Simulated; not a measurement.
## Magnetic state of GdSi2Au2 from several starts

Does GdSi2Au2 prefer parallel or opposed moments?

Program: an electronic-structure code. Level of theory: PBEsol with U = 6 eV on Gd f; plane-wave spin-polarised DFT, collinear, default PAW files, self-consistent single point. Results are calculated unless marked as measured.

This is a report of a sequence of runs, with most program output left out.

### Step 1. Set-up

The structure is tetragonal, space group I4/mmm (No. 139). Conventional cell: a = 4.243 Å, b = 4.243 Å, c = 10.165 Å, α = 90.00°, β = 90.00°, γ = 90.00°. Nearest to Gd lie 8 Si at 3.20 Å and 8 Au at 3.31 Å. Si has 1 Si at 2.24 Å and 4 Au at 2.55 Å and 4 Gd at 3.20 Å nearest. Nearest to Au lie 4 Si at 2.55 Å and 4 Au at 3.00 Å and 4 Gd at 3.31 Å. Farther neighbours are not listed.

### Step 2. Order 1, typed as ferro +

A self-consistent run from these starting moments shows which magnetic state they lead to.

All moments start parallel, the simplest order.

input.yaml reads:

```yaml
crystal:
  lattice:
    - [-2.1215, 2.1215, 5.08235]
    - [2.1215, -2.1215, 5.08235]
    - [2.1215, 2.1215, -5.08235]
  atoms:
    - { symbol: Gd, position: [0.0, 0.0, 0.0], spin: 7.0 }
    - { symbol: Si, position: [0.39, 0.39, 0.0] }
    - { symbol: Si, position: [0.61, 0.61, 0.0] }
    - { symbol: Au, position: [0.75, 0.25, 0.5] }
    - { symbol: Au, position: [0.25, 0.75, 0.5] }
magnetization:
  spin_polarized: true
kpoints:
  mp_grid: { grid: [14, 14, 14] }
hamiltonian:
  xc: pbesol
  hubbard:
    sites: [{ species: Gd, l: f, u_eff: 6.0 }]
    projectors: ortho-atomic
scf:
  occupations: { method: fermi_dirac, width: 0.1 }
  lower_state_search: "off"
checkpoint:
  write: ground.run
  compress: false
  write_wavefunctions: false
  write_every: 100000
```

Started as:

```bash
$ dft run input.yaml --threads 4 --pin off --max-ram 8192MiB --backend cpu --events-out ev --progress --plain --runs-dir out
```

It took 55 s on 4 threads of Arm Neoverse V2, shared host; peak memory 1.7 GiB; 3.2 min of CPU time.

Site moment by atom:

| atom | site moment (μB) |
| --- | --- |
| Gd1 | 7.09 |
| Si2 | -0.02 |
| Si3 | -0.02 |
| Au4 | -0.01 |
| Au5 | -0.01 |

The run ends ferromagnetic, with moments up to 7.09 μB.

### Step 3. Run 2 (antiferro q=(0,0,1/2) +−)

Wavevectors q are in fractions of the reciprocal vectors of the first cell as typed.

Opposed moments come next; the k mesh has the same density, so that energies compare.

This order needs a doubled cell of 10 atoms.

input.yaml, the sections that differ from step 2:

```yaml
crystal:
  lattice:
    - [-2.1215, 2.1215, 5.08235]
    - [2.1215, -2.1215, 5.08235]
    - [4.243, 4.243, -10.1647]
  atoms:
    - { symbol: Gd, position: [0.0, 0.0, 0.0], spin: 7.0 }
    - { symbol: Gd, position: [0.0, 0.0, 0.5], spin: -7.0 }
    - { symbol: Si, position: [0.39, 0.39, 0.0] }
    - { symbol: Si, position: [0.39, 0.39, 0.5] }
    - { symbol: Si, position: [0.61, 0.61, 0.0] }
    - { symbol: Si, position: [0.61, 0.61, 0.5] }
    - { symbol: Au, position: [0.75, 0.25, 0.25] }
    - { symbol: Au, position: [0.75, 0.25, 0.75] }
    - { symbol: Au, position: [0.25, 0.75, 0.25] }
    - { symbol: Au, position: [0.25, 0.75, 0.75] }
kpoints:
  mp_grid: { grid: [14, 14, 7] }
# magnetization, hamiltonian, scf, checkpoint: as in step 2
```

Elapsed: 2.1 min, on 4 threads; peak memory 4.8 GiB.

Site moment by atom:

| atom | site moment (μB) |
| --- | --- |
| Gd1 | 7.10 |
| Gd2 | -7.10 |
| Si3 | 0.00 |
| Si4 | 0.00 |
| Si5 | 0.00 |
| Si6 | 0.00 |
| Au7 | 0.00 |
| Au8 | 0.00 |
| Au9 | 0.00 |
| Au10 | 0.00 |

The run ends antiferromagnetic, with moments up to 7.10 μB, 0.634 meV an atom below the first run in free energy.

### Step 4. Start 3: antiferro q=(0,1/2,0) +−

The cell is doubled to 10 atoms to hold this order.

This run holds the same structure in another cell (b 5.902 → 11.804 Å, c 11.804 → 5.902 Å).

input.yaml, the sections that differ from step 3:

```yaml
crystal:
  lattice:
    - [-2.1215, 2.1215, 5.08235]
    - [4.243, -4.243, 10.1647]
    - [2.1215, 2.1215, -5.08235]
  atoms:
    - { symbol: Gd, position: [0.0, 0.0, 0.0], spin: 7.0 }
    - { symbol: Gd, position: [0.0, 0.5, 0.0], spin: -7.0 }
    - { symbol: Si, position: [0.39, 0.195, 0.0] }
    - { symbol: Si, position: [0.39, 0.695, 0.0] }
    - { symbol: Si, position: [0.61, 0.305, 0.0] }
    - { symbol: Si, position: [0.61, 0.805, 0.0] }
    - { symbol: Au, position: [0.75, 0.125, 0.5] }
    - { symbol: Au, position: [0.75, 0.625, 0.5] }
    - { symbol: Au, position: [0.25, 0.375, 0.5] }
    - { symbol: Au, position: [0.25, 0.875, 0.5] }
kpoints:
  mp_grid: { grid: [14, 7, 14] }
# magnetization, hamiltonian, scf, checkpoint: as in step 3
```

Run time: 3.9 min. Hardware: 4 threads; peak memory 6.6 GiB; 16 min of CPU time.

Site moment by atom:

| atom | site moment (μB) |
| --- | --- |
| Gd1 | 7.11 |
| Gd2 | -7.11 |
| Si3 | 0.00 |
| Si4 | 0.00 |
| Si5 | 0.00 |
| Si6 | 0.00 |
| Au7 | 0.00 |
| Au8 | 0.00 |
| Au9 | 0.00 |
| Au10 | 0.00 |

The run ends antiferromagnetic, with moments up to 7.11 μB, 1.26 meV an atom below the first run in free energy.

### Step 5. Run 4 (antiferro q=(1/2,1/2,1/2) +−)

The cell is doubled to 10 atoms to hold this order.

This run holds the same structure in another cell (a 5.902 → 11.804 Å, b 11.804 → 10.165 Å, c 5.902 → 4.243 Å, α 137.9 → 90.0°, β 137.9 → 68.9°, γ 61.1 → 30.6°).

input.yaml, the sections that differ from step 4:

```yaml
crystal:
  lattice:
    - [-4.243, 4.243, 10.1647]
    - [0.0, 0.0, 10.1647]
    - [0.0, 4.243, 0.0]
  atoms:
    - { symbol: Gd, position: [0.0, 0.0, 0.0], spin: 7.0 }
    - { symbol: Gd, position: [0.5, 0.0, 0.0], spin: -7.0 }
    - { symbol: Si, position: [0.0, 0.39, 0.0] }
    - { symbol: Si, position: [0.5, 0.39, 0.0] }
    - { symbol: Si, position: [0.0, 0.61, 0.0] }
    - { symbol: Si, position: [0.5, 0.61, 0.0] }
    - { symbol: Au, position: [0.0, 0.25, 0.5] }
    - { symbol: Au, position: [0.5, 0.25, 0.5] }
    - { symbol: Au, position: [0.5, 0.75, 0.5] }
    - { symbol: Au, position: [0.0, 0.75, 0.5] }
kpoints:
  mp_grid: { grid: [7, 14, 14] }
# magnetization, hamiltonian, scf, checkpoint: as in step 4
```

Run time: 98 s. Hardware: 4 threads; peak memory 3.2 GiB.

The run ends antiferromagnetic, with moments up to 7.10 μB, 0.359 meV an atom below the first run in free energy.

### Step 6. Ranking

Lowest of the starts tried; no proof of the ground state. Ranking, by row:

| typed order | final state | order kept | energy over the lowest (meV an atom) | energy (meV a magnetic atom) | largest moment (μB) | net moment (μB a cell) | atoms |
| --- | --- | --- | --- | --- | --- | --- | --- |
| antiferro q=(0,1/2,0) +- | antiferromagnetic | yes | 0 | 0 | 7.111 | 0 | 10 |
| antiferro q=(0,0,1/2) +- | antiferromagnetic | yes | 0.627 | 3.136 | 7.103 | 0 | 10 |
| antiferro q=(1/2,1/2,1/2) +- | antiferromagnetic | yes | 0.902 | 4.508 | 7.097 | 0 | 10 |
| ferro + | ferromagnetic | yes | 1.261 | 6.305 | 7.089 | 7.096 | 5 |

### Step 7. Summary of results

* lowest state found: antiferromagnetic (typed antiferro q=(0,1/2,0) +−)
* largest site moment in that state: 7.11 μB
* net moment a cell in that state: 0 μB
* next state: antiferromagnetic, 3.14 meV a magnetic atom higher

What this shows: Of the runs that finished, the antiferromagnetic state from the start «antiferro q=(0,1/2,0) +−» lies lowest, with moments up to 7.11 μB, 3.1 meV a magnetic atom below the next, another antiferromagnetic state. The moments on Gd change by no more than 1 % between the orders, so they keep their size.

What this leaves open: Only free energies at a smearing of 0.1 eV are compared; with states at the Fermi level the differences shift at zero width. Only 4 distinct collinear end states were compared; further patterns, canted and longer-period orders are not in the ranking. The cell is a database entry; whether it is the phase that this substance takes at low temperature was not checked, so the results belong to this structure alone. The program's own search for lower states was off in the run that this rests on. The 4f shell is half filled, so it carries no orbital moment to first order.

[Logs and program files are shortened in this print: banners, set-up blocks, solver, clock and traceback lines can be left out without a mark of their own.]

[Logs are printed without paths, hosts, clocks, repeated set-up lines and the standing remarks that a program may print on its own settings, such as how far it seeks lower states.]

[Hosts, paths, dates, database ids (printed as entryN), source tags and the programs' standing remarks are cut or masked in the printed files.]

[Where a cell is said to come from a database of computed structures, the database is the Materials Project.]
